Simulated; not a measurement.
Records of electronic-structure calculations.

### Sb2Se3 (Antimonselite, Pnma): relaxing the cell for a phonon run

It takes space group Pnma (No. 62, orthorhombic). The conventional cell has a = 11.811 Å, b = 3.978 Å, c = 11.319 Å, α = 90.00°, β = 90.00°, γ = 90.00°. Sb has 6 Se at 2.70 to 3.12 Å nearest. Sb has 5 Se at 2.62 to 2.99 Å nearest. Nearest to Se lie 5 Sb at 2.62 to 3.12 Å. Se has 3 Sb at 2.71 to 3.11 Å nearest. Nearest to Se lie 3 Sb at 2.70 to 2.79 Å. Farther neighbours and most contacts between anions are not listed.

| Quantity | Value |
| --- | --- |
| method | DFT PBEsol, scalar-relativistic, plane waves, PAW; PAW set soft_1 |
| program | unnamed code |
| settings of one run | cutoff 420 eV, 2×8×2 k-mesh, fixed occupations, PAW set soft 1 |
| cost | 3 runs, 16 s in all on 1 × NVIDIA GB200 with 16 threads of Arm Neoverse V2, shared host (the runs of this entry) |
| notes | Spin-orbit coupling is left out, which can matter for the heavy elements here. The PAW files were made for PBE and serve the other functionals too. |
| space group after relaxation (within 0.01 Å) | Pnma |
| lattice constant a | 11.811 Å |
| lattice constant b | 3.978 Å |
| lattice constant c | 11.319 Å |
| volume per atom | 26.6 Å³ |
| gap on the k-mesh | 0.887 eV |

The largest force component left is 0.63 meV/Å and the pressure is 0.001 GPa, within the tolerances set. The cell now holds 26.59 Å³/atom. The relaxation keeps the symmetry of its start, so it says nothing on stability against lower symmetry.

[Hosts, paths, dates, database ids (printed as entryN), source tags and the programs' standing remarks are cut or masked in the printed files.]
